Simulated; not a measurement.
# Optical response of a layer of Ga2SeS (model structure), part 2 of 2

A sheet has no bulk dielectric constant, so the results for Ga2SeS (model structure) are given per area. The cell was made here by substitution or stacking, whether or not such a phase is known.

DFT, PBE, plane-wave PAW, default files, scalar-relativistic, independent-particle optical response without local fields.

So far. Step 3 (Ground state and bands): There is a gap, 1.88 eV on the path, so no carriers' term is needed. The cell is left with forces up to 0.01 eV/Å after its relaxation.

### Step 4. Spectrum

The spectrum is a sum over vertical transitions between filled and empty bands at the fixed density, so many empty bands are needed.

This step: DFT, PBE, plane-wave PAW, default files, scalar-relativistic, independent-particle optical response without local fields.

input.yaml reads:

```yaml
crystal:
  lattice:
    - [3.7339274017, -5.8e-09, 0.0]
    - [1.8669637059, 3.2336759828, 0.0]
    - [0.0, 0.0, 33.2064221917]
  atoms:
    - { symbol: Se, position: [0.0, 0.0, 0.3817863177] }
    - { symbol: Ga, position: [0.6666666667, 0.6666666667, 0.34547966] }
    - { symbol: Ga, position: [0.6666666667, 0.6666666667, 0.2713048544] }
    - { symbol: S, position: [0.3333333333, 0.3333333333, 0.2401893205] }
  periodic: [true, true, false]
kpoints:
  mp_grid: { grid: [8, 8, 1] }
scf:
  occupations: { method: fixed }
hamiltonian:
  xc: pbe
  pseudopotentials: { kind: paw }
output:
  optics:
    e_range: [0, 20]
    de: 0.05
    sigma: 0.15
    nscf_kmesh: { grid: [15, 15, 1] }
    bands: { spectra_wanted_up_to: 20 }
```

Command:

```
> dft run input.yaml --threads 4 --pin off --max-ram 8192MiB --backend cpu --events-out ev --progress --plain --runs-dir out
```

Numbers of over 12 decimals in the logs are rounded to 6 here.

The log of the run:

```text
[...]
Crystal: 4 atoms, lattice volume = 400.945 Å³
Basis set: ecut = 420 eV, 7899 PW (Γ)
Bands: 29, of which v1, the nominal top of the filled ones, is band 24 counted from 1 (23 counted from 0)
Symmetry: 6 space group operations
[...]
k-points: 10 of 64 (time reversal used)
[...]
SCF iter   1: F=—  HF=-13939.625952 eV  |F-HF|=—  |Δ(HF+E_count)|=         —  Δρ=9.36e-4  dr2=2.28e-2  ethr=1.77e-3  ⟨swp⟩=6.6  Hψ=1264  notcnv=0  defer=29
[...]
SCF iter  13: F=-13939.621813 eV  HF=-13939.621813 eV  |F-HF|=1.58e-10  |Δ(HF+E_count)|=  5.28e-11  Δρ=2.27e-8  dr2=7.84e-12  ethr=1.00e-12  ⟨swp⟩=17.3  Hψ=1459  notcnv=0
SCF 1 converged in 13 iterations: F = -13939.621813 eV  dr2 = 7.84e-12
[...]
output.optics: what the bands over the 137 summed would add to eps1, eps2 and the energy-loss function is held between a lower and an upper bound (5 Lanczos steps). eps1, eps2 and their loss function (loss_summed_bands) are given on every row as the summed bands alone make them. Along an axis, on a row where the two bounds hold the loss function to about 1 % of the greater of itself and 0.5 % of |1/eps|, its cell (loss_completed) is given, with the completed eps1 and eps2 that it is formed of (a cell that is left empty reads nan in the table and null in the record). The two bounds hold it so along every axis on all 401 rows up to 20.000 eV. [rest of the remark cut]
SCF converged after 13 iterations
Free energy (F): -13939.621813 eV
[...]
Internal energy: -13939.621813 eV  (E = F + TS)
E sigma→0 (E₀):  -13939.621813 eV
Fermi energy:    -5.979711 eV
[...]
--- Band table (eV; the first three rows and the last of 10) ---
  k-point 0: bands = [... 20 lower, -7.1919, -6.2953, -6.2953, -6.0798, -4.0937, -2.8294, -1.0962, -1.0962, ... 1 higher]
  k-point 1: bands = [... 20 lower, -7.3904, -7.3485, -6.5368, -5.9797, -3.3552, -2.1087, -1.6473 (-1.6473°), -0.8360, ... 1 higher]
  k-point 2: bands = [... 20 lower, -8.2019, -7.8074, -7.0254, -6.1184, -3.2332, -2.4809, -1.7674, -0.4828, ... 1 higher]
  k-point 9: bands = [... 20 lower, -9.3802, -7.9996, -7.8477, -7.2056, -2.8346, -2.4074, -2.2785, 0.1070, ... 1 higher]
  ° read free of the cell's end (the report's vacuum.weakly_bound_levels)
```

Elapsed: 89 s, on 4 threads of Intel Xeon Platinum 8559C (Emerald Rapids), shared host; peak memory 1.8 GiB; 5.5 min of CPU time.

This step gave:

| Item | Value |
| --- | --- |
| static polarisability along x | 4.442 Å |
| onset (0.5 % absorbance, or the direct gap if higher) | 2.186 eV |
| strongest absorbance peak | 5.039 eV |
| peak absorbance | 30.37 % |
| least direct gap on the mesh | 1.986 eV |
| bands summed | 137 |
| spectra valid up to | 27.73 eV |
| program's estimate of the k-sum error in Im epsilon | 0.09 % |
| electrons in the f-sum | 19.90 |

The absorbance of the free sheet, E ∥ x or y by photon energy; read off at these points:

| photon energy (eV) | absorbance of the free sheet, E ∥ x or y (%) |
| --- | --- |
| 1.5 | 0 |
| 2.0 | 0.0314 |
| 2.5 | 1.08 |
| 3.0 | 3.27 |
| 3.5 | 6.43 |
| 4.0 | 15.7 |
| 4.5 | 18.6 |
| 5.0 | 30.2 |
| 5.5 | 23.1 |
| 6.0 | 20.7 |
| 6.5 | 12.9 |
| 7.0 | 10.9 |
| 7.5 | 11.8 |
| 8.0 | 7.78 |
| 8.5 | 9.02 |
| 9.0 | 8.90 |
| 9.5 | 10.1 |
| 10.0 | 8.15 |
| 10.5 | 6.98 |
| 11.0 | 5.28 |
| 11.5 | 4.38 |
| 12.0 | 3.53 |
| 12.5 | 3.25 |
| 13.0 | 2.66 |
| 13.5 | 2.80 |
| 14.0 | 2.54 |
| 14.5 | 2.62 |
| 15.0 | 2.61 |
| 15.5 | 2.39 |
| 16.0 | 2.17 |
| 16.5 | 2.10 |
| 17.0 | 2.30 |
| 17.5 | 2.27 |
| 18.0 | 2.13 |
| 18.5 | 1.93 |
| 19.0 | 1.69 |
| 19.5 | 2.00 |
| 20.0 | 1.66 |

The Im polarisability per area, E ∥ x or y has structure finer than the step of the table below, so its rows give means over 1 eV, whole bins alone (the curve runs from 0 to 20 eV). Peaks (eV: height): 3.9: 7.87, 5.0: 14.3.

The Im polarisability per area, E ∥ x or y by photon energy; means over each step:

| photon energy (eV) | Im polarisability per area, E ∥ x or y (Å) |
| --- | --- |
| 1 | 0 |
| 2 | 0.227 |
| 3 | 1.67 |
| 4 | 6.10 |
| 5 | 11.7 |
| 6 | 6.84 |
| 7 | 2.80 |
| 8 | 1.98 |
| 9 | 1.75 |
| 10 | 1.42 |
| 11 | 0.822 |
| 12 | 0.504 |
| 13 | 0.350 |
| 14 | 0.297 |
| 15 | 0.274 |
| 16 | 0.227 |
| 17 | 0.207 |
| 18 | 0.187 |
| 19 | 0.155 |

The Re polarisability per area, E ∥ x or y by photon energy:

| photon energy (eV) | Re polarisability per area, E ∥ x or y (Å) |
| --- | --- |
| 0.0 | 4.44 |
| 0.5 | 4.49 |
| 1.0 | 4.66 |
| 1.5 | 4.98 |
| 2.0 | 5.70 |
| 2.5 | 6.23 |
| 3.0 | 7.55 |
| 3.5 | 8.91 |
| 4.0 | 5.70 |
| 4.5 | 8.65 |
| 5.0 | 2.85 |
| 5.5 | -2.84 |
| 6.0 | -4.55 |
| 6.5 | -4.35 |
| 7.0 | -2.69 |
| 7.5 | -2.35 |
| 8.0 | -2.25 |
| 8.5 | -1.73 |
| 9.0 | -1.51 |
| 9.5 | -1.74 |
| 10.0 | -1.90 |
| 10.5 | -1.78 |
| 11.0 | -1.54 |
| 11.5 | -1.44 |
| 12.0 | -1.29 |
| 12.5 | -1.16 |
| 13.0 | -1.02 |
| 13.5 | -0.913 |
| 14.0 | -0.822 |
| 14.5 | -0.750 |
| 15.0 | -0.712 |
| 15.5 | -0.664 |
| 16.0 | -0.621 |
| 16.5 | -0.581 |
| 17.0 | -0.525 |
| 17.5 | -0.509 |
| 18.0 | -0.498 |
| 18.5 | -0.465 |
| 19.0 | -0.417 |
| 19.5 | -0.409 |
| 20.0 | -0.391 |

### Step 5. Static response with local fields

Perturbation theory gives the static response with local fields and the functional's kernel, and it needs no empty bands.

This step: DFT, PBE, plane-wave PAW, default files, scalar-relativistic, static field response by perturbation theory with local fields.

input.yaml, as its differences from that of step 4:

```diff
@@ -18,8 +18,2 @@
   pseudopotentials: { kind: paw }
-output:
-  optics:
-    e_range: [0, 20]
-    de: 0.05
-    sigma: 0.15
-    nscf_kmesh: { grid: [15, 15, 1] }
-    bands: { spectra_wanted_up_to: 20 }
+dielectric: {}
```

The log of the run:

```text
[...]
Crystal: 4 atoms, lattice volume = 400.945 Å³
Basis set: ecut = 420 eV, 7899 PW (Γ), exchange–correlation on 50×50×450 points (8 copies of the dense FFT grid, shifted against one another)
Bands: 29, of which v1, the nominal top of the filled ones, is band 24 counted from 1 (23 counted from 0)
Symmetry: 6 space group operations
k-points: 21 of 64 (irreducible under 2 space group operations, time reversal used)
[...]
SCF iter   1: F=—  HF=-13939.625654 eV  |F-HF|=—  |Δ(HF+E_count)|=         —  Δρ=9.33e-4  dr2=2.27e-2  ethr=1.77e-3  ⟨swp⟩=6.7  Hψ=2672  notcnv=0  defer=62
[...]
SCF iter  11: F=-13939.621817 eV  HF=-13939.621817 eV  |F-HF|=1.58e-9  |Δ(HF+E_count)|=  9.39e-10  Δρ=9.30e-8  dr2=7.98e-11  ethr=1.00e-12  ⟨swp⟩=19.4  Hψ=3315  notcnv=0
SCF 1 converged in 11 iterations: F = -13939.621817 eV  dr2 = 7.98e-11
[...]
DFPT response loops at Γ: preconditioner auto → none (the input reference at scf.mixing.eps_inf says where Resta's filter doesn't serve); β = 0.50; Broyden in place of MSR1
── the response to a field inside a basis, on 10×10×1 k-points: an SCF that follows is theirs, and a resumed run solves both again ──
Bands: 25, of which v1, the nominal top of the filled ones, is band 24 counted from 1 (23 counted from 0)
k-points: 30 of 100 (irreducible under 2 space group operations, time reversal used)
[...]
Eigensolver: Dense (30 Hₖ)
SCF iter   1: F=—  HF=-13939.608268 eV  |F-HF|=—  |Δ(HF+E_count)|=         —  Δρ=1.06e-4  dr2=1.91e-5  ethr=1.00e-1
[...]
SCF iter   5: F=-13939.608275 eV  HF=-13939.608275 eV  |F-HF|=8.36e-9  |Δ(HF+E_count)|=   1.08e-7  Δρ=2.11e-6  dr2=1.52e-8  ethr=2.21e-9
SCF 1 converged in 5 iterations: F = -13939.608275 eV  dr2 = 1.52e-8
[...]
SCF converged after 11 iterations
Free energy (F): -13939.621817 eV
[...]
Internal energy: -13939.621817 eV  (E = F + TS)
E sigma→0 (E₀):  -13939.621817 eV
Fermi energy:    -5.979822 eV
[...]
--- Band table (eV; the first three rows and the last of 21) ---
  k-point 0: bands = [... 20 lower, -7.1920, -6.2954, -6.2954, -6.0799, -4.0939, -2.8295, -1.0963, -1.0963, ... 1 higher]
  k-point 1: bands = [... 20 lower, -7.3905, -7.3486, -6.5369, -5.9798, -3.3554, -2.1088, -1.6475 (-1.6475°), -0.8361, ... 1 higher]
  k-point 2: bands = [... 20 lower, -8.2020, -7.8075, -7.0255, -6.1185, -3.2333, -2.4810, -1.7675, -0.4829, ... 1 higher]
  k-point 20: bands = [... 20 lower, -8.9654, -8.5865, -7.7967, -6.7872, -2.6899, -2.4725, -1.9662, 0.0530, ... 1 higher]
  ° read free of the cell's end (the report's vacuum.weakly_bound_levels)
--- Dielectric response (ions clamped): 3 representative field directions + reference, inside a basis on a mesh of 100 k-points (Σ response iterations 21) ---
  ε∞ (high-frequency dielectric tensor):
        2.548407     0.000000     0.000000
        0.000000     2.548407    -0.000000
        0.000000    -0.000000     1.197080
  α∞ (the layer's polarisability for a field applied outside it; Å, Gaussian; ε∞ is over the cell's 33.206 Å):
        4.091639     0.000000     0.000000
        0.000000     4.091639    -0.000000
        0.000000    -0.000000     0.520781
  Born effective charges Z* (e; rows j = field, columns β = displacement):
    site 0:
        -2.24906    0.00000   -0.00000
        -0.00000   -2.24906    0.00000
        -0.00000    0.00000   -0.15160
    site 1:
         2.28297    0.00000    0.00000
        -0.00000    2.28297   -0.00000
         0.00000   -0.00000    0.14414
    site 2:
         2.42715   -0.00000    0.00000
        -0.00000    2.42715   -0.00000
         0.00000   -0.00000    0.19281
    site 3:
        -2.46106   -0.00000   -0.00000
         0.00000   -2.46106    0.00000
        -0.00000    0.00000   -0.18535
  Z* charge neutrality: 8.468e-3 e pre-enforcement
  solved inside a basis spanned on kpoints, on 10×10×1 k-points, its susceptibility summed on 12×12×1: ε∞ is read to err by 9.5e-3, Z* by 2.1e-2 e (field_mesh: kpoints solves on kpoints); Z* is corrected for what the basis lacks
```

It took 52 s on 4 threads; peak memory 1.8 GiB; 3.1 min of CPU time.

This step gave:

| Property | Result |
| --- | --- |
| static polarisability along x | 4.092 Å |

Polarisability per area with local fields (Å):

```
4.09 0.00 0.00
0.00 4.09 0.00
0.00 0.00 0.52
```

Diagonal elements. Born, by row:

| atom | Z*xx (e) | Z*yy (e) | Z*zz (e) |
| --- | --- | --- | --- |
| Se1 | -2.249 | -2.249 | -0.152 |
| Ga2 | 2.283 | 2.283 | 0.144 |
| Ga3 | 2.427 | 2.427 | 0.193 |
| S4 | -2.461 | -2.461 | -0.185 |

The principal values of the polarisability per area with local fields are 0.52, 4.09 and 4.09 Å.

### Step 6. Summary of results

```yaml
gap_on_the_path: 1.88 eV
least_direct_gap_on_the_path: 1.99 eV
static_polarisability_along_x: 4.44 Å
onset_0p5_absorbance_or_the_direct_gap_if_higher: 2.19 eV
strongest_absorbance_peak: 5.04 eV
peak_absorbance: 30.4 %
static_polarisability_along_x_static_response_with_local_fields: 4.09 Å
```

**Reading.** At this level (PBE, independent particles) the Ga2SeS sheet has a static in-plane polarisability of 4.44 Å (4.09 Å with local fields) and absorbs 0.8 % of green light at normal incidence. The gap is indirect (1.88 eV), so absorption without phonons can begin only at the direct gap of 1.99 eV. In the base run the highest peak of the absorbance is 30.4 % of normally incident light, at 5.04 eV (E ∥ x, up to 20 eV). With local fields and the functional's kernel the static response is 4.09 against 4.44 for independent particles (-8 %). In the base spectrum excitons and phonon-assisted transitions are missing, and so are local fields; PBE gaps are as a rule too small, which pulls the onset down and the polarisability up. In the base run ε includes the program's bounded estimate of what the bands above those summed add. In the base run the cell is 33.2 Å high, and the in-plane polarisability is (ε − 1) times that height over 4π; a run in another cell uses its own height.

[Logs are printed without paths, hosts, clocks, repeated set-up lines and the standing remarks that a program may print on its own settings, such as how far it seeks lower states.]

[Hosts, paths, dates, database ids (printed as entryN), source tags and the programs' standing remarks are cut or masked in the printed files.]
